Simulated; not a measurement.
# Sb_C in C (Fd-3m), charge −1, part 2 of 2

How does the lattice of C (Fd-3m) respond to Sb_C at charge −1, and which states lie at the filling edge? The model is a cell of 128 host atoms with 1 C taken out and 1 Sb put in.

Plane-wave PAW DFT, PBEsol; relaxation and single points of a defect supercell at fixed charge in a uniform background.

So far: The structure; Geometry, PBEsol.

## 3. Levels and charges at this geometry

Level of this step: plane-wave PAW DFT, PBEsol; single point of a charged defect supercell on the structure relaxed with PBEsol; PAW set soft_1.

Defect states can disperse in a cell of this size, so the energy is taken again at a 2×2×2 shifted mesh, on the relaxed structure. This run also reports how far each state near the gap is spread, and the spin density at the nuclei.

The sampling is now a 2×2×2 shifted mesh.

Input file qm1_M2.point/input.yaml:

```yaml
crystal:
  checkpoint: "../qm1_M2.relax.run"
  host: checkpoint
total_charge: -1
basis:
  ecutwfc: 420
  xc_grid: 2
hamiltonian:
  xc: pbesol
  pseudopotentials: { kind: paw, paw: { folder: soft_1 }, xc_functional: pbe }
kpoints:
  mp_grid: { grid: [2, 2, 2], shift: [0.5, 0.5, 0.5] }
magnetization:
  spin_polarized: true
  initial_magnetization: 2
  spin_locking: { lock_magnetization: hard }
scf:
  occupations: { method: fermi_dirac, width: 0.01 }
  max_iter: 60
output:
  forces: true
  eigenvalues: true
  charged_corrections:
    epsilon: 5.87
    static_epsilon: 5.87
    defect_position: [0.5, 0.5, 0.5]
  eigenstates: { localisation: true }
  populations: true
  efg: {}
checkpoint:
  read: "../qm1_M2.relax.run"
  write: "../qm1_M2.point.run"
  compress: false
  write_wavefunctions: false
  write_every: 100000
```

The run is started by

```sh
$ dft run input.yaml --threads 4 --pin off --max-ram 7536MiB --backend cpu --events-out ev --progress --plain --runs-dir out
```

Numbers of over 12 decimals in the logs are rounded to 6 here.

Output:

```text
[...]
crystal.checkpoint: the structure is that of <dir>, a `relax` run, at its step 14: its result, under pbesol at a charge of -1 e; 128 atoms read, 0 with a starting moment; crystal.structure_sha256 for this input is
Sb: output.efg is read without spin–orbit coupling, which moves field gradients at and beside such atoms by some per cent and up to a factor of two; PAW files take it under magnetization.noncollinear and magnetization.spin_orbit
[...]
Crystal: 128 atoms, lattice volume = 718.100 Å³
Basis set: ecut = 420 eV, 14163 PW (Γ), exchange–correlation on 144×144×144 points (8 copies of the dense FFT grid, shifted against one another)
Bands: 391, of which v1, the nominal top of the filled ones, is band 262 counted from 1 (261 counted from 0)
Symmetry: 1 space group operations
[...]
k-points: 4 of 8 (time reversal used)
[...]
Stability of the state it starts from, as read at its close in the collinear treatment: not read negative (Ritz values of 1 − χ₀K, real part plus size of imaginary part, from 0.90 to 1.9, by its mixing steps under no symmetry); [...]
Starting moments: Σ|m| = 2 μB on 128 of 128 sites; this step starts from the density that it was given
[...]
iter 1 solved again at ethr=2.81e-5 eV; its pass at ethr=3.10e-3 eV (dr2=1.47e-1 eV) is discarded
[...]
SCF iter   8: F=-37700.142137 eV  HF=-37700.142137 eV  |F-HF|=8.88e-10  |Δ(HF+E_count)|=   4.60e-9  Δρ=2.46e-7 (↑2.46e-7 ↓2.38e-7)  dr2=1.45e-9  dr2_m=2.89e-11  M=2.000 μB ∫|m|=2.000 μB  ethr=1.87e-12  ⟨swp⟩=3.0  Hψ=5324  notcnv=0
SCF 1 converged in 8 iterations: F = -37700.142137 eV  dr2 = 1.45e-9
[...]
SCF converged after 8 iterations
[...]
Magnetization: 2.0000 μB (263.0000 up, 261.0000 down)
Absolute magnetization: 2.0002 μB (∫|ρ↑−ρ↓|, with the PAW one-centre terms)
[...]
Per-site moments (μB) at R_I (Å): [(0.00314818, 0.634167), (0.00339365, 0.634248), (0.00379378, 0.633573), [... 125 left out ...]
Free energy (F): -37700.142137 eV
[...]
Internal energy: -37700.141417 eV  (E = F + TS)
E sigma→0 (E₀):  -37700.141777 eV
Entropy (-TS):   -0.000720 eV (-0.006 meV/atom)
Fermi energy:    18.136730 (↑ 18.265560, ↓ 15.949454) eV
[...]
--- Forces (eV/Å), atoms counted from 1 ---
  atom   1  C      0.01836143     0.08070889     0.02258512
  atom   2  C     -0.02695732    -0.01441780    -0.02457699
  [... 51 atoms left out ...]
  atom  54  C     -0.36717717     0.14163762     0.27148225
  [... 22 atoms left out ...]
  atom  77  C     -0.09648065     0.31347930    -0.08401148
  atom  78  C      0.14773752    -0.43831713     0.13415687
  [... 4 atoms left out ...]
  atom  83  C      0.04696817    -0.02768118    -0.09000486
  atom  84  C      0.27474398     0.12796778    -0.35800745
  atom  85  Sb     0.18473821     0.54847288     0.20785514
  atom  86  C     -0.06543438    -0.06962788    -0.06832146
  atom  87  C     -0.01159032    -0.02401405    -0.04619130
  [... 5 atoms left out ...]
  atom  93  C      0.08035092     0.04482608     0.06804272
  [... 23 atoms left out ...]
  atom 117  C     -0.04880750    -0.03292663    -0.00764332
  [... 11 atoms left out ...]
  max |Σ_I F_I| component: 1.13e-6 eV/Å
--- PAW observables at the nuclei: V_zz in 10²¹ V/m², potentials from the cell's mean, atoms counted from 1 ---
  [... 106 lines on atoms farther from the defect left out ...]
  atom  54  C  V_zz =    -1.461659   η = 0.1032   by run symmetry: allowed
            electrostatic potential = -420.534731 V   contact ρ = 860.420932 e/Å³   contact ρ_s (e/Å³): all electrons +0.280516, valence +0.298779
  [... 44 lines on atoms farther from the defect left out ...]
  atom  77  C  V_zz =    -0.746040   η = 0.4005   by run symmetry: allowed
[...]
atom  78  C  V_zz =    -1.536114   η = 0.1369   by run symmetry: allowed
[...]
atom  83  C  V_zz =    -0.809305   η = 0.4306   by run symmetry: allowed
[...]
atom  84  C  V_zz =    -1.465080   η = 0.1046   by run symmetry: allowed
[...]
atom  85  Sb V_zz =    +3.403383   η = 0.2231   by run symmetry: allowed
[...]
atom  86  C  V_zz =    -1.571507   η = 0.0070   by run symmetry: allowed
[...]
atom  87  C  V_zz =    -0.675380   η = 0.2150   by run symmetry: allowed
[...]
atom  93  C  V_zz =    -0.661016   η = 0.1700   by run symmetry: allowed
[...]
atom 117  C  V_zz =    -0.675891   η = 0.2162   by run symmetry: allowed
[...]
--- Charged-cell corrections in eV (Makov–Payne, q = -1.000 e, ε = 5.870) ---
[...]
E_corr1          = +0.395605  (monopole, q²α_M/2εL)
[...]
--- Band table (eV; the first three rows and the last of 8) ---
[...]
[... further k-points left out ...]
--- Löwdin populations: 128 sites ---
  site symbol       q [e]    m [muB]
     0      C      3.9945     0.0075
     1      C      3.9956     0.0088
  [... 51 atoms left out ...]
    53      C      4.2702     0.0349
  [... 22 atoms left out ...]
    76      C      4.0129     0.0229
    77      C      4.2753     0.0347
  [... 4 atoms left out ...]
    82      C      4.0117     0.0252
    83      C      4.2705     0.0348
    84     Sb     13.2848     0.1189
    85      C      4.2796     0.0126
    86      C      4.0038     0.0123
  [... 5 atoms left out ...]
    92      C      4.0062     0.0138
  [... 23 atoms left out ...]
   116      C      4.0037     0.0122
  [... 11 atoms left out ...]
  spilling = 0.003576 (of n_electrons = 524.000000)
```

Elapsed: 8.7 min, on 4 threads of AMD EPYC 7571, shared host; peak memory 5.7 GiB.

Under PBEsol at a 2×2×2 shifted mesh the largest force component on this structure is 0.55 eV/Å, so it isn't at rest in these settings.

States next to the filling edge at the first k-point, on the run's own zero (eigenstates.tsv). The participation number counts the atoms that a state is spread over, of 128; bands count from 0.

```
spin  band  energy (eV)  occupation  participation  largest share on  share
down   255       12.754        1.00           59.7               C86   0.08
down   256       12.994        1.00           50.1               C54   0.07
down   257       12.999        1.00           49.0               C78   0.09
down   258       13.377        1.00           74.1               C86   0.06
down   259       13.833        1.00           92.1               C54   0.03
down   260       13.839        1.00           91.9               C78   0.04
down   261       18.126        0.00           52.1              Sb85   0.08
down   262       18.274        0.00           96.7               C52   0.03
down   263       18.345        0.00          102.9              Sb85   0.02
down   264       18.437        0.00          119.7               C93   0.01
down   265       18.438        0.00          120.3               C93   0.01
  up   257       12.969        1.00           49.5               C78   0.09
  up   258       13.351        1.00           76.7               C86   0.06
  up   259       13.810        1.00           94.8               C54   0.03
  up   260       13.815        1.00           94.7               C78   0.04
  up   261       18.019        1.00           44.3              Sb85   0.09
  up   262       18.216        0.99           93.1              Sb85   0.03
  up   263       18.301        0.03          100.1              Sb85   0.03
  up   264       18.399        0.00          118.9              C117   0.01
  up   265       18.401        0.00          118.2               C93   0.02
  up   266       18.419        0.00          118.7              Sb85   0.02
  up   267       18.625        0.00           97.3              Sb85   0.04
```

Under PBEsol at the first k-point of a 2×2×2 shifted mesh, the highest filled state is spin up, spread over 93 of 128 atoms, and the lowest empty one, 0.09 eV below it, is spin down, spread over 52 of 128 atoms.

Löwdin populations of the atoms near the centre, and their excess over far atoms of the same element, which can also hold differences between inequivalent host sites (the log counts sites from 0):

```
atom  distance from the centre (Å)  electrons  excess
Sb85                          0.07     13.285       -
 C86                          1.83      4.280   0.284
 C78                          1.89      4.275   0.279
 C84                          1.90      4.270   0.274
 C54                          1.91      4.270   0.274
 C93                          2.57      4.006   0.010
C117                          2.58      4.004   0.008
 C87                          2.58      4.004   0.008
```

The atoms' spheres hold 0.71 of the 2 μB, none over 0.02 μB.

Isotropic hyperfine couplings from the contact spin densities (Fermi contact term with core polarisation, no dipolar part), the largest:

```
atom  isotope  distance from the centre (Å)  contact spin density (e/Å³)  A (MHz)
Sb85    121Sb                          0.07                         5.76    459.4
 C78      13C                          1.89                        0.312     26.0
 C83      13C                          2.60                        0.284     23.6
 C53      13C                          2.60                        0.283     23.6
 C77      13C                          2.59                        0.281     23.4
 C54      13C                          1.91                        0.281     23.4
 C84      13C                          1.90                        0.280     23.4
 C52      13C                          2.94                        0.267     22.3
 C60      13C                          2.94                        0.255     21.2
C108      13C                          2.96                        0.244     20.3
```

From the caveats of place-levels on the PBEsol run of this state at a 2×2×2 shifted mesh, each cut to its opening words:

- charge −1 (2 μB): it parts from the run at its places by a charge that spreads by about 3.4 Å along one vector (1.4 Å or more is wide), by its potential at epsilon 5.87, taken [...]
- charge −1 (2 μB): its moments are held at its close (magnetization.spin_locking), by a field of 0.105 eV a Bohr magneton, and its energy and levels are of the state that this [...]

## 4. Outcome

| Property | Result |
| --- | --- |
| charge | −1 |
| total moment | 2.00 μB, locked in the input |
| energy over the lowest state of this charge, uncorrected | 0.05 eV |
| energy gained in the first finished relaxation of this state as set up | 23.36 eV, from the randomly displaced start |
| largest displacement from the ideal sites | 0.37 Å |
| neighbours of Sb85 | C 1.88, C 1.88, C 1.89, C 1.89, C 2.54, C 2.54, C 2.55, C 2.59, C 2.59 Å |
| move of Sb85 off its site | 0.07 Å |
| highest filled state at the first k-point | spin up, spread over 93 of 128 atoms |
| lowest empty state at the first k-point | 0.09 eV below it, spin down, spread over 52 of 128 atoms |

At charge −1 the cell relaxes by 23.36 eV from its start (a figure that depends in part on that start) in its first finished relaxation; after the last one (PBEsol) atoms stand up to 0.37 Å from the ideal sites; at the first k-point the highest filled state is spread over 93 of 128 atoms and the lowest empty one lies 0.09 eV below it. place-levels (PBEsol) holds charge −1 at 0 μB (lowest) and 2 μB (0.01 eV over the lowest), and puts (0/−1) at 4.24 eV (with band filling) above the valence top, with a gap of 4.02 eV. Another run of this charge, with another spin or start, lies 0.05 eV lower under PBEsol at a 2×2×2 shifted mesh, a margin that sampling or further relaxation can turn. The energy fell by 23.358 eV from the randomly displaced start; against the sites as typed, C54 ends farthest off, by 0.37 Å, once the mean shift is taken out. Under PBEsol the spin or a carrier reads as spread out; as far as it is, those hyperfine couplings shrink as the cell grows and aren't those of a centre alone. What this leaves open: PBEsol makes the gap too small and tends to spread out bound carriers; spin–orbit coupling, which can matter with heavy atoms, is left out; force components of up to 0.55 eV/Å remain in a run at the final settings.

[Logs are printed without paths, hosts, clocks, repeated set-up lines and the standing remarks that a program may print on its own settings, such as how far it seeks lower states.]

[Hosts, paths, dates, database ids (printed as entryN), source tags and the programs' standing remarks are cut or masked in the printed files.]

[A defect's name tells the site on which it was built; relaxed atoms can leave that site.]

[For some hosts the program warned that the k-mesh of the response run may be too coarse for force constants and the static dielectric constant; such warnings are not shown here.]
